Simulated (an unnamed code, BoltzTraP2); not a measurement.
# Carriers in NiWO4

How do electrons and holes move in NiWO4? Find the band edges, their curvature and the transport coefficients against doping.

Main program and level: unnamed code; DFT LDA+U, scalar-relativistic, plane waves, PAW.

Report form: the programs' logs are mostly left out.

### Step 1. The structure

It takes space group P2/c (No. 13, monoclinic). The conventional cell has a = 4.599 Å, b = 5.661 Å, c = 4.907 Å, α = 90.00°, β = 90.03°, γ = 90.00°. Ni has 6 O at 1.99 to 2.07 Å nearest. Nearest to W lie 6 O at 1.80 to 2.11 Å. O has 2 W at 1.96 to 2.11 Å and 1 Ni at 1.99 Å nearest. O has 1 W at 1.80 Å and 2 Ni at 2.06 to 2.07 Å nearest. Farther neighbours and most contacts between anions are not listed.

### Step 2. A first look on a coarse mesh

A cheap first run: it tells metal from semiconductor and sets the mesh and the occupations of what follows.

input.yaml reads:

```yaml
crystal:
  lattice:
    - [4.5992, 0.0, 0.0]
    - [0.0, 5.6606, 0.0]
    - [-0.002569, 0.0, 4.906799]
  atoms:
    - { symbol: Ni, position: [0.5, 0.6616, 0.0], spin: 2.0 }
    - { symbol: Ni, position: [0.5, 0.3384, 0.5], spin: -2.0 }
    - { symbol: W, position: [0.0, 0.1786, 0.0] }
    - { symbol: W, position: [0.0, 0.8214, 0.5] }
    - { symbol: O, position: [0.2241, 0.1105, 0.6704] }
    - { symbol: O, position: [0.7759, 0.1105, 0.3296] }
    - { symbol: O, position: [0.7759, 0.8895, 0.8296] }
    - { symbol: O, position: [0.2241, 0.8895, 0.1704] }
    - { symbol: O, position: [0.2644, 0.3772, 0.1453] }
    - { symbol: O, position: [0.7356, 0.3772, 0.8547] }
    - { symbol: O, position: [0.7356, 0.6228, 0.3547] }
    - { symbol: O, position: [0.2644, 0.6228, 0.6453] }
kpoints:
  mp_grid: { grid: [4, 4, 4] }
hamiltonian:
  xc: lda
  hubbard:
    sites: [{ species: Ni, l: d, u_eff: 6.2 }, { species: W, l: d, u_eff: 6.2 }]
    projectors: ortho-atomic
scf:
  occupations: { method: gaussian, width: 0.05 }
output:
  forces: true
  stress: true
  eigenvalues: true
  populations: true
magnetization:
  spin_polarized: true
```

Started as:

```
$ dft run input.yaml --threads 4 --pin off --max-ram 10240MiB --backend cpu --events-out ev --progress --plain --runs-dir out
```

Elapsed: 65 s, on 4 threads of Intel Xeon at 2.50GHz (Skylake/Cascade Lake), shared host; peak memory 1.3 GiB.

A gap read on the k-mesh alone can miss the band edges.

Numbers from this step:

| Property | Result |
| --- | --- |
| free energy | -36231.1350 eV |
| absolute magnetization | 3.827 μB |
| pressure | -8.101 GPa |
| energy per atom | -3019.2612 eV |
| volume per atom | 10.65 Å³/atom |
| gap by spin | 2.753, 2.753 eV |
| VBM k | 0, -0.5, 0 |
| CBM k | -0.5, -0.5, 0.25 |
| gap on the ground-state mesh | 2.753 eV |
| direct gap on the ground-state mesh | 2.884 eV |

Site moment by atom:

```csv
atom,site moment (μB)
Ni1,1.66
Ni2,-1.66
W3,0.00
W4,0.00
O5,-0.02
O6,-0.02
O7,0.02
O8,0.02
O9,0.00
O10,0.00
O11,0.00
O12,0.00
```

Force by atom:

```csv
atom,x (eV/Å),y (eV/Å),z (eV/Å),size
Ni1,0.00,-0.38,0.00,0.38
Ni2,0.00,0.38,0.00,0.38
W3,0.00,-0.40,0.00,0.40
W4,0.00,0.40,0.00,0.40
O5,-1.03,-0.26,0.92,1.41
O6,1.03,-0.26,-0.92,1.41
O7,1.03,0.26,-0.92,1.41
O8,-1.03,0.26,0.92,1.41
O9,-0.38,-0.21,0.10,0.45
O10,0.38,-0.21,-0.10,0.45
O11,0.38,0.21,-0.10,0.45
O12,-0.38,0.21,0.10,0.45
```

The cell starts stretched (-8.1 GPa), and the mesh shows a gap of 2.75 eV.

### Step 3. The cell as tabulated

The cell keeps its given size, so that the results do not carry the functional's error in volume. The ions relax in it.

Edit input.yaml of step 2 so:

```diff
@@ -6,4 +6,4 @@
   atoms:
-    - { symbol: Ni, position: [0.5, 0.6616, 0.0], spin: 2.0 }
-    - { symbol: Ni, position: [0.5, 0.3384, 0.5], spin: -2.0 }
+    - { symbol: Ni, position: [0.5, 0.6616, 0.0], spin: 1.83 }
+    - { symbol: Ni, position: [0.5, 0.3384, 0.5], spin: -1.83 }
     - { symbol: W, position: [0.0, 0.1786, 0.0] }
@@ -19,3 +19,3 @@
 kpoints:
-  mp_grid: { grid: [4, 4, 4] }
+  mp_grid: { grid: [6, 4, 6] }
 hamiltonian:
@@ -26,3 +26,3 @@
 scf:
-  occupations: { method: gaussian, width: 0.05 }
+  occupations: { method: gaussian, width: 0.02 }
 output:
@@ -32,3 +32,11 @@
   populations: true
+  write_density: true
+  write_potential: true
+  elf: true
+  volumetric_format: npy
 magnetization:
   spin_polarized: true
+relax:
+  adjacent_minimum: "off"
+  f_tol: 0.001
+  max_steps: 60
```

Elapsed: 13 min, on 4 threads; peak memory 1.5 GiB; 48 min of CPU time.

Step by step:

```csv
step,energy less that of the first step (eV),largest force component (eV/Å)
1,0.0000,1.0338
2,-0.1495,0.3720
3,-0.1834,0.2160
4,-0.1892,0.0853
5,-0.1911,0.0413
6,-0.1908,0.0706
7,-0.1912,0.0082
8,-0.1912,0.0011
9,-0.1912,0.0006
```

Relaxation step 6 was tried and not accepted.

The run keeps the 2 symmetry operations that it works with, so distortions that break them were not tested.

The atoms that moved most (Å):

```csv
atom,dx,dy,dz,length
O8,-0.030,0.011,0.045,0.055
O7,0.030,0.011,-0.045,0.055
O5,-0.030,-0.011,0.045,0.055
O6,0.030,-0.011,-0.045,0.055
O10,0.021,-0.004,-0.039,0.045
O9,-0.021,-0.004,0.039,0.045
O12,-0.021,0.004,0.039,0.045
O11,0.021,0.004,-0.039,0.045
```

Final coordinates:

```cif
data_structure
_symmetry_space_group_name_H-M 'P 1'
_symmetry_Int_Tables_number 1
_cell_length_a 4.5992
_cell_length_b 5.6606
_cell_length_c 4.9068
_cell_angle_alpha 90.000
_cell_angle_beta 90.030
_cell_angle_gamma 90.000
_cell_volume 127.74
loop_
_atom_site_label
_atom_site_type_symbol
_atom_site_fract_x
_atom_site_fract_y
_atom_site_fract_z
_atom_site_occupancy
Ni1 Ni 0.50000 0.65580 0.00000 1
Ni2 Ni 0.50000 0.34420 0.50000 1
W3 W 0.00000 0.17829 0.00000 1
W4 W 0.00000 0.82171 0.50000 1
O5 O 0.21749 0.10858 0.67955 1
O6 O 0.78251 0.10858 0.32045 1
O7 O 0.78251 0.89142 0.82045 1
O8 O 0.21749 0.89142 0.17955 1
O9 O 0.25983 0.37646 0.15329 1
O10 O 0.74017 0.37646 0.84671 1
O11 O 0.74017 0.62354 0.34671 1
O12 O 0.25983 0.62354 0.65329 1
```

This step gave:

* free energy: -36231.3266 eV
* absolute magnetization: 3.833 μB
* pressure: -4.753 GPa
* energy per atom: -3019.2772 eV
* gap by spin: 2.936, 2.936 eV
* CBM k: -0.5, -0.5, 0.1667
* gap on the ground-state mesh: 2.936 eV
* direct gap on the ground-state mesh: 3.045 eV

Spin density in the ac plane at fractional y = 0.344, with atoms of Ni and O within 0.2 Å of it.

Ten even steps from '0' (-5.1 e/Å³) to '9' (0.0 e/Å³), each cell a mean:
```
99999999999999
99999999999999
99999999999999
99999999999999
99999999999999
99999986799999
99999940799999
99999954899999
99999989999999
99999999999999
99999999999999
99999999999999
99999999999999
99999999999999
```
Columns run along a (4.6 Å), rows up along c (4.9 Å). Atoms in or near the plane, at fractional coordinates: Ni at (0.50, 0.50), O at (0.26, 0.15), O at (0.74, 0.85).

Valence density in the ac plane at fractional y = 0.344, with atoms of Ni and O within 0.2 Å of it. It is the smooth field of the valence electrons, not physical close to the nuclei.

Ten steps, logarithmic in the rise over the least value, from '_' (0 e/Å³) to '@' (44 e/Å³), each cell a mean:
```
........________..--====::::
..______________::==++++--::
________________::==++++--..
______________....::----..__
__________..::::::......____
________..--**##++::________
________..++@@@@##--..______
________..==%%@@**--________
________..::==++--..________
____..::::........__________
__..--====--..______________
..::==++++==..______________
..::--++++--..____________..
::::::--::..______..........
```
Columns run along a (4.6 Å), rows up along c (4.9 Å). Atoms in or near the plane, at fractional coordinates: Ni at (0.50, 0.50), O at (0.26, 0.15), O at (0.74, 0.85).

Electrostatic potential energy in the ac plane at fractional y = 0.344, with atoms of Ni and O within 0.2 Å of it. With pseudopotentials it is smooth inside the atoms' cores, unlike the true potential.

Values in eV, 14 rows by 14 columns, each cell a mean:
```
 -6  -1   6  11  14  15  16  16  12  -6 -20 -16  -3  -3
  3   5   9  12  14  15  16  15   5 -24 -38 -31 -10   4
 10  10  12  14  15  15  15  14   6 -21 -34 -27  -5  10
 14  14  14  15  14  13  11  10   9  -1 -10  -4  10  14
 16  16  15  15  12   5  -7 -12  -4   7  12  14  15  16
 16  16  16  13   6 -17 -39 -44 -34  -7  10  15  16  16
 16  16  16  13   1 -31 -46 -46 -44 -17   8  14  16  16
 16  16  16  13   3 -26 -44 -46 -40 -12   9  14  16  16
 16  16  15  13   9  -5 -25 -29 -17   3  12  15  16  16
 15  15  13   5   5   8   6   5   8  12  14  15  15  15
 12  10  -7 -25 -23  -5  12  13  14  14  14  14  13  12
  6   3 -20 -38 -35 -15  12  15  15  15  14  12   9   7
 -2   0 -15 -29 -26  -6  14  16  16  15  13  10   5  -1
 -9  -3   2  -2   1  12  15  16  15  13  10   7   2  -6
```
Columns run along a (4.6 Å; values clipped at the 3rd and 97th percentile), rows up along c (4.9 Å). Atoms in or near the plane, at fractional coordinates: Ni at (0.50, 0.50), O at (0.26, 0.15), O at (0.74, 0.85).

### Step 4. Bands over the whole zone

A mesh of 10×8×8 points at fixed density shows where the extrema lie and feeds the interpolation.

input.yaml reads:

```yaml
crystal:
  lattice:
    - [4.5992, 0.0, 0.0]
    - [0.0, 5.6606, 0.0]
    - [-0.002569, 0.0, 4.906799]
  atoms:
    - { symbol: Ni, position: [0.5, 0.655796434, 0.0], spin: 1.84 }
    - { symbol: Ni, position: [0.5, 0.3442035674, 0.5], spin: -1.84 }
    - { symbol: W, position: [0.0, 0.1782923881, 0.0] }
    - { symbol: W, position: [0.0, 0.8217076114, 0.5] }
    - { symbol: O, position: [0.2174896112, 0.108584422, 0.6795521542] }
    - { symbol: O, position: [0.7825103888, 0.108584422, 0.3204478458] }
    - { symbol: O, position: [0.7825103894, 0.8914155772, 0.8204478449] }
    - { symbol: O, position: [0.2174896106, 0.8914155772, 0.1795521551] }
    - { symbol: O, position: [0.2598267279, 0.3764584651, 0.1532904702] }
    - { symbol: O, position: [0.7401732721, 0.3764584651, 0.8467095298] }
    - { symbol: O, position: [0.7401732727, 0.6235415353, 0.3467095303] }
    - { symbol: O, position: [0.2598267273, 0.6235415353, 0.6532904697] }
kpoints:
  mp_grid: { grid: [6, 4, 6] }
  band_path:
    path:
      - [0.0, 0.0, 0.0]
      - [0.0, 0.5, 0.0]
      - [0.0, 0.5, 0.5]
      - [0.0, 0.0, 0.5]
      - [0.0, 0.0, 0.0]
      - [-0.5, 0.0, 0.5]
      - [-0.5, 0.5, 0.5]
      - [0.0, 0.5, 0.0]
      - [-0.5, 0.5, 0.0]
      - [-0.5, 0.0, 0.0]
      - [0.0, 0.0, 0.0]
    npoints: 8
hamiltonian:
  xc: lda
  hubbard:
    sites: [{ species: Ni, l: d, u_eff: 6.2 }, { species: W, l: d, u_eff: 6.2 }]
    projectors: ortho-atomic
scf:
  occupations: { method: gaussian, width: 0.01 }
  n_extra_bands: 18
output:
  eigenvalues: true
  populations: true
  boltztrap: { nscf_kmesh: [10, 8, 8] }
magnetization:
  spin_polarized: true
checkpoint:
  read: start.run
  write: ck
  compress: false
  write_wavefunctions: false
  write_every: 100000
```

Run time: 5.1 min. Hardware: 4 threads; peak memory 2.8 GiB; 19 min of CPU time.

The electronic bands at the labelled points (eV, zero at the Fermi level of the run; # counts the bands kept):

```csv
point,up #19,up #20,up #21,up #22,down #19,down #20,down #21,down #22
Γ,-1.71,-1.69,1.47,2.04,-1.71,-1.69,1.47,2.04
halfway,-1.87,-1.55,1.55,2.03,-1.87,-1.55,1.55,2.03
Z,-1.95,-1.47,1.61,2.01,-1.95,-1.47,1.61,2.01
halfway,-1.91,-1.53,1.87,2.12,-1.91,-1.53,1.87,2.12
D,-1.87,-1.54,2.18,2.19,-1.87,-1.54,2.18,2.19
halfway,-1.80,-1.71,1.97,2.10,-1.80,-1.71,1.97,2.10
B,-1.74,-1.72,1.96,2.02,-1.74,-1.72,1.96,2.02
halfway,-1.79,-1.67,1.74,2.03,-1.79,-1.67,1.74,2.03
Γ,-1.71,-1.69,1.47,2.04,-1.71,-1.69,1.47,2.04
halfway,-1.77,-1.52,1.62,1.83,-1.77,-1.52,1.62,1.83
A,-1.55,-1.54,1.61,1.85,-1.55,-1.54,1.61,1.85
halfway,-1.69,-1.55,1.57,1.78,-1.69,-1.55,1.57,1.78
E,-1.81,-1.55,1.52,1.69,-1.81,-1.55,1.52,1.69
halfway,-1.74,-1.66,1.62,1.93,-1.74,-1.66,1.62,1.93
Z,-1.95,-1.47,1.61,2.01,-1.95,-1.47,1.61,2.01
halfway,-1.84,-1.60,1.66,1.83,-1.84,-1.60,1.66,1.83
C2,-1.88,-1.56,1.52,1.79,-1.88,-1.56,1.52,1.79
halfway,-1.87,-1.56,1.66,1.80,-1.87,-1.56,1.66,1.80
Y2,-1.74,-1.58,1.79,1.87,-1.74,-1.58,1.79,1.87
halfway,-1.76,-1.59,1.54,1.93,-1.76,-1.59,1.54,1.93
Γ,-1.71,-1.69,1.47,2.04,-1.71,-1.69,1.47,2.04
```

No band crosses the Fermi level on this path.

### Step 5. Locating the extrema

An extremum need not lie on a mesh point. Small steps around each candidate give slope and curvature, and a Newton step moves towards the true extremum.

Edit input.yaml of step 4 so:

```diff
@@ -20,16 +20,2 @@
   mp_grid: { grid: [6, 4, 6] }
-  band_path:
-    path:
-      - [0.0, 0.0, 0.0]
-      - [0.0, 0.5, 0.0]
-      - [0.0, 0.5, 0.5]
-      - [0.0, 0.0, 0.5]
-      - [0.0, 0.0, 0.0]
-      - [-0.5, 0.0, 0.5]
-      - [-0.5, 0.5, 0.5]
-      - [0.0, 0.5, 0.0]
-      - [-0.5, 0.5, 0.0]
-      - [-0.5, 0.0, 0.0]
-      - [0.0, 0.0, 0.0]
-    npoints: 8
 hamiltonian:
@@ -45,3 +31,13 @@
   populations: true
-  boltztrap: { nscf_kmesh: [10, 8, 8] }
+  eigenstates:
+    kpoints:
+      - [-0.5, -0.5, 0.25]
+      - [-0.449999993, -0.5, 0.249972071]
+      - [-0.5, -0.438461028, 0.25]
+      - [-0.5, -0.5, 0.303344056]
+      - [-0.464644656, -0.456485376, 0.249980251]
+      - [-0.464644656, -0.543514624, 0.249980251]
+      - [-0.464644656, -0.5, 0.287700195]
+      - [-0.464644656, -0.5, 0.212260307]
+      [... 30 more points cut here ...]
 magnetization:
```

It took 1.8 min on 4 threads; peak memory 2.3 GiB; 6.5 min of CPU time.

The cell carries a net spin moment of 0.00 μB and an absolute one of 3.83 μB, so the moments cancel.

### Step 6. Locating the extrema

Edit input.yaml of step 5 so:

```diff
@@ -33,10 +33,10 @@
     kpoints:
-      - [-0.5, -0.5, 0.25]
-      - [-0.449999993, -0.5, 0.249972071]
-      - [-0.5, -0.438461028, 0.25]
-      - [-0.5, -0.5, 0.303344056]
-      - [-0.464644656, -0.456485376, 0.249980251]
-      - [-0.464644656, -0.543514624, 0.249980251]
-      - [-0.464644656, -0.5, 0.287700195]
-      - [-0.464644656, -0.5, 0.212260307]
+      - [-0.517853073, -0.5, 0.245205422]
+      - [-0.501186404, -0.5, 0.245196112]
+      - [-0.517853073, -0.479487009, 0.245205422]
+      - [-0.517853073, -0.5, 0.262986774]
+      - [-0.506067958, -0.485495125, 0.245198839]
+      - [-0.506067958, -0.514504875, 0.245198839]
+      - [-0.506067958, -0.5, 0.257772153]
+      - [-0.506067958, -0.5, 0.232625524]
       [... 30 more points cut here ...]
```

Wall time 1.7 min (4 threads); peak memory 2.3 GiB.

The cell carries a net spin moment of 0.00 μB and an absolute one of 3.83 μB, so the moments cancel.

### Step 7. Effective masses

Central differences along 13 directions give the curvature at each extremum. Two step lengths are used, which the caption names.

Edit input.yaml of step 6 so:

```diff
@@ -33,11 +33,11 @@
     kpoints:
-      - [-0.517853073, -0.5, 0.245205422]
-      - [-0.501186404, -0.5, 0.245196112]
-      - [-0.517853073, -0.479487009, 0.245205422]
-      - [-0.517853073, -0.5, 0.262986774]
-      - [-0.506067958, -0.485495125, 0.245198839]
-      - [-0.506067958, -0.514504875, 0.245198839]
-      - [-0.506067958, -0.5, 0.257772153]
-      - [-0.506067958, -0.5, 0.232625524]
-      [... 30 more points cut here ...]
+      - [-0.518645669, -0.5, 0.24420192]
+      - [-0.512789786, -0.5, 0.244198649]
+      - [-0.518645669, -0.4927927, 0.24420192]
+      - [-0.518645669, -0.5, 0.250449451]
+      - [-0.514504935, -0.494903669, 0.244199607]
+      - [-0.514504935, -0.505096331, 0.244199607]
+      - [-0.514504935, -0.5, 0.248617278]
+      - [-0.514504935, -0.5, 0.239781936]
+      [... 204 more points cut here ...]
 magnetization:
```

Elapsed: 4.1 min, on 4 threads; peak memory 2.7 GiB; 16 min of CPU time.

This step gave:

```yaml
gap: 2.921 eV
least_direct_gap_at_the_extrema: 3.071 eV
```

Principal masses from central differences at 0.008 and 0.03 1/Å; none where several bands meet, where no mass tensor could be fitted or where the gap at the point is too small for a parabola. Band extrema:

```csv
band,point,k1,k2,k3,valleys in the zone,degeneracy,E - E_VBM (eV),direct gap there (eV),m1 (m_e),m2 (m_e),m3 (m_e),DOS mass of one valley (m_e),conductivity mass (m_e),non-parabolicity (1/eV)
conduction,"(0.48,-0.5,0.24)",0.4814,-0.5,0.2442,2,2,2.921,3.071,1.44,3.16,3.18,2.43,2.26,-
conduction,Γ,0,0,0,1,2,2.936,3.153,0.984,2.84,7.63,2.77,2,-
valence,Z,0,-0.5,0,1,2,0,3.076,1.27,3.31,3.94,2.55,2.23,-
valence,"(0.34,0,-0.35)",0.338,0,-0.3543,2,2,-0.0291,3.215,1.93,3.59,5.7,3.41,3.09,-
```

Cartesian directions of the cell. Directional masses, by row:

```csv
band,point,branch from the edge,offset from the edge (eV),m along 100 (m_e),m along 010 (m_e),m along 001 (m_e),m along 110 (m_e),m along 101 (m_e),m along 011 (m_e),m along 111 (m_e)
conduction,"(0.48,-0.5,0.24)",1,0,1.44,3.15,3.16,1.99,2.13,3.15,2.4
conduction,Γ,1,0,3.91,2.84,1.12,3.29,1.14,1.6,1.42
valence,Z,1,0,1.31,3.38,3.67,1.87,2.43,3.43,2.64
valence,"(0.34,0,-0.35)",1,0,3.25,3.57,2.58,3.44,1.95,3,2.31
```

The refined gap is 2.921 eV, 14 meV under the value on the ground-state mesh, which misses an extremum. Spin–orbit coupling is left out, and with these heavy atoms it can move the edges and change the masses.

(Part 1 of 2 ends here.)

[Launcher and loader lines and one remark on files are left out of these logs.]

[Logs are printed without paths, hosts, clocks, repeated set-up lines and the standing remarks that a program may print on its own settings, such as how far it seeks lower states.]

[Hosts, paths, dates, database ids (printed as entryN), source tags and the programs' standing remarks are cut or masked in the printed files.]
